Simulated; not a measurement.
# NaCrO2 (R-3m): cost and accuracy of phonon frequencies, part 3 of 3

Aim: how much do the phonons of NaCrO2 (R-3m) hang on the functional and the potentials, and what does each cost?

DFT PBEsol, scalar-relativistic, plane waves, PAW; PAW set soft_1 (the session's first sound run).

So far, highest optical mode at the zone centre (no LO-TO term) (cm⁻¹): step 10 (phonons at this level, level PBEsol, PAW; PAW set soft 1) 554; step 12 (phonons at this level, level PBEsol+U, PAW; PAW set soft 1, U eff Cr: 3.7 eV) 561.

### Step 13. Relaxation at the next level, level LDA, PAW; PAW set soft 1 (continued)

Relaxation path:

```
step  energy less that of the first step (eV)  largest force component (eV/Å)  pressure (GPa)  volume (Å³)
   1                                   0.0000                          0.2056           -7.04        79.75
   2                                  -0.0658                          0.0591           -3.40        77.88
   3                                  -0.0905                          0.0088            0.26        76.03
   4                                  -0.0901                          0.0018            0.00        76.15
   5                                  -0.0902                          0.0075           -0.02        76.13
   6                                  -0.0901                          0.0003            0.00        76.14
  7*                                  -0.0800                          0.0007           -0.23        76.14
   8                                  -0.0806                          0.0005            0.00        76.02
   9                                  -0.0806                          0.0013            0.00        76.02
  10                                  -0.0805                          0.0002            0.00        76.02
 11*                                  -0.0801                          0.0002            0.00        76.02
```

Relaxation steps marked * repeat the geometry before them on a plane-wave basis chosen anew for their cell, so energy and pressure can jump there. Relaxation step 5 was tried and not accepted.

Forces are held to the 4 operations that the run works with; a distortion that breaks them can't arise in this run.

```
     cell as run  before  after  change
           a (Å)   2.979  2.942  -1.2 %
           b (Å)   5.039  4.939  -2.0 %
           c (Å)   5.574  5.487  -1.6 %
           α (°)   81.89  82.14  +0.3 %
           β (°)   74.50  74.45  -0.1 %
volume (Å³/atom)    9.97   9.50  -4.7 %
```

The atoms that moved most (Å, as changes of fractional coordinates times the final cell):

```
atom     dx      dy      dz  length
  O5  0.000   0.002  -0.014   0.014
  O6  0.000   0.002  -0.014   0.014
  O7  0.000  -0.002   0.014   0.014
  O8  0.000  -0.002   0.014   0.014
```

Final coordinates:

```cif
data_structure
_symmetry_space_group_name_H-M 'P 1'
_symmetry_Int_Tables_number 1
_cell_length_a 2.9416
_cell_length_b 4.9389
_cell_length_c 5.4869
_cell_angle_alpha 82.137
_cell_angle_beta 74.451
_cell_angle_gamma 90.000
_cell_volume 76.02
loop_
_atom_site_label
_atom_site_type_symbol
_atom_site_fract_x
_atom_site_fract_y
_atom_site_fract_z
_atom_site_occupancy
Na1 Na 0.25000 0.75000 0.50000 1
Na2 Na 0.75000 0.25000 0.50000 1
Cr3 Cr 0.00000 0.00000 0.00000 1
Cr4 Cr 0.50000 0.50000 0.00000 1
O5 O 0.60069 0.86912 0.79863 1
O6 O 0.10069 0.36912 0.79863 1
O7 O 0.89931 0.63088 0.20137 1
O8 O 0.39931 0.13088 0.20137 1
```

Numbers from this step:

```yaml
absolute_magnetization: 5.626 μB
site_moments: 7.78e-16, -7.77e-16, 2.195, -2.195, 0.01321, -0.01321, -0.01321, 0.01321 μB
pressure: -0.004668 GPa
gap_on_the_k_mesh: 1.040 eV
volume_per_atom: 9.502 Å³
gap_by_spin: 1.040, 1.040 eV
direct_gap_on_mesh: 1.042 eV
```

The volume is 9.50 Å³/atom, -4.7 % against the base level.

### Step 14. Phonons at this level, level LDA, PAW; PAW set soft 1

Input file input.yaml:

```yaml
crystal:
  lattice:
    - [2.9415925642, 0.0, 0.0]
    - [0.0, 4.9387525055, -0.034818652]
    - [1.4707962821, 0.7875407173, 5.227060012]
  atoms:
    - { symbol: Na, position: [0.25, 0.75, 0.5] }
    - { symbol: Na, position: [0.75, 0.25, 0.5] }
    - { symbol: Cr, position: [0.0, 0.0, 0.0], spin: 2.41 }
    - { symbol: Cr, position: [0.5, 0.5, 0.0], spin: -2.41 }
    - { symbol: O, position: [0.6006858006, 0.8691214678, 0.7986283988] }
    - { symbol: O, position: [0.1006858006, 0.3691214678, 0.7986283988] }
    - { symbol: O, position: [0.8993141994, 0.6308785322, 0.2013716012] }
    - { symbol: O, position: [0.3993141994, 0.1308785322, 0.2013716012] }
kpoints:
  mp_grid: { grid: [8, 6, 8] }
hamiltonian:
  xc: lda
  pseudopotentials: { kind: paw, paw: { folder: soft_1 }, xc_functional: pbe }
scf:
  occupations: { method: gaussian, width: 0.02 }
output:
  eigenvalues: true
  populations: true
magnetization:
  spin_polarized: true
phonons:
  method: dfpt
  dielectric: true
  rigid_motions: translations
```

Command:

```sh
$ dft run input.yaml --threads 8 --pin off --max-ram 16384MiB --backend cpu --events-out ev --progress --plain --runs-dir out
```

Elapsed: 8.7 min, on 8 threads of Intel Xeon at 2.70GHz, shared host; peak memory 4.8 GiB.

Without the LO-TO term. Patterns of degenerate modes are one choice out of their space. Modes at Γ, with each element's share of the kinetic energy:

```
mode  frequency (cm⁻¹)  Na %  Cr %  O %
   1               0.0    21    49   30
   2               0.0    21    49   30
   3               0.0    21    49   30
   4             164.0     0    79   21
   5             169.4     0    69   31
   6             201.7    77    20    3
   7             204.9    97     0    3
   8             207.3    77    20    3
   9             256.2    98     0    2
  10             277.1     0    96    4
  11             307.0    98     0    2
  12             325.4    78    12   10
  13             451.5     0     0  100
  14             455.9     3     0   97
  15             456.4     0    21   79
  16             461.6     2    31   67
  17             463.2     0     0  100
  18             470.3     2    33   66
  19             475.6     0     5   95
  20             475.8     2     0   98
  21             511.2     0    30   70
  22             560.5     2     0   98
  23             573.6     0    38   61
  24             577.0     0     0  100
```

The highest optical mode at the zone centre (no LO-TO term) is 577.0 cm⁻¹, +22.5 cm⁻¹ against the base run, at a volume -4.7 % from the base. Acoustic zeros apart, the lowest mode solved is real, 164 cm⁻¹.

### Step 15. Side by side

Times are for 8 threads of Intel Xeon at 2.70GHz, shared host. The series side by side:

```
no.                          level  highest optical mode at the zone centre (no LO-TO term) (cm⁻¹)  volume per atom (Å³)  lowest optical zone-centre mode (cm⁻¹)     time  memory (GiB)
  1    PBEsol, PAW; PAW set soft_1                                                           554.4                 9.969                                   187.5   31 min           6.8
  2  PBEsol+U, PAW; PAW set soft_1                                                           560.7                 10.23                                   185.1  9.8 min           7.9
  3       LDA, PAW; PAW set soft_1                                                           577.0                 9.502                                     164  8.7 min           4.8
```

### Step 16. The ladder

All rungs together, with their cost.

Cost is the CPU time of the rung's last relaxation and its phonon run, which differ in method or in what they compute, so the costs are not like for like. Ladder, by row:

```
                        level  volume (Å³/atom)  gap on mesh (eV)  highest optical mode at Γ (cm⁻¹)  lowest solved mode, acoustic zeros apart (cm⁻¹)  highest frequency (cm⁻¹)  zero-point energy (eV/cell)  mean ε∞  core-minutes
  PBEsol, PAW; PAW set soft_1             9.969             1.503                             554.4                                            187.5                         –                            –    5.276         209.3
PBEsol+U, PAW; PAW set soft_1             10.23             3.138                             560.7                                            185.1                         –                            –    4.302          70.6
     LDA, PAW; PAW set soft_1             9.502              1.04                               577                                              164                         –                            –     6.03          63.8
```

### Step 17. Results

```json
{"highest optical mode at the zone centre (no LO-TO term), PBEsol, PAW; PAW set soft_1": "554 cm⁻¹", "highest optical mode at the zone centre (no LO-TO term), PBEsol+U, PAW; PAW set soft_1": "561 cm⁻¹", "highest optical mode at the zone centre (no LO-TO term), LDA, PAW; PAW set soft_1": "577 cm⁻¹"}
```

**Reading.** Across the rungs the highest optical mode at the zone centre (no LO-TO term) spans 554 cm⁻¹ (PBEsol, PAW; PAW set soft_1) to 577 cm⁻¹ (LDA, PAW; PAW set soft_1), a spread of 4.1 % of the base value, while the cell spans 9.50 (LDA, PAW; PAW set soft_1) to 10.23 Å³/atom (PBEsol+U, PAW; PAW set soft_1). The phonon runs cost from 56 min (LDA, PAW; PAW set soft_1) to 3.5 h (PBEsol, PAW; PAW set soft_1) of CPU time. The rungs differ in method, mesh or in what they compute (field response, Raman tensors), so these times are not like for like. The lowest optical mode at Γ spans 164 cm⁻¹ (LDA, PAW; PAW set soft_1) to 188 cm⁻¹ (PBEsol, PAW; PAW set soft_1). The magnetic order is imposed (antiferromagnetic, q = (0, 0, 0.5), in the reciprocal basis of the primitive cell) and the runs use its cell of 8 atoms, a multiple of the chemical cell, so that Γ here also holds zone-boundary modes of the chemical cell; it can lower the symmetry of the database entry. The magnetic state is the one that the run reached from its starting moments; a lower one was not ruled out. The PAW files were made for PBE and serve the other functionals too. A phonon run warned that its eigensolver left some bands unconverged in a pass. These are harmonic frequencies at zero temperature: anharmonic shifts, linewidths and thermal expansion are left out.

[Logs are printed without paths, hosts, clocks, repeated set-up lines and the standing remarks that a program may print on its own settings, such as how far it seeks lower states.]

[Hosts, paths, dates, database ids (printed as entryN), source tags and the programs' standing remarks are cut or masked in the printed files.]
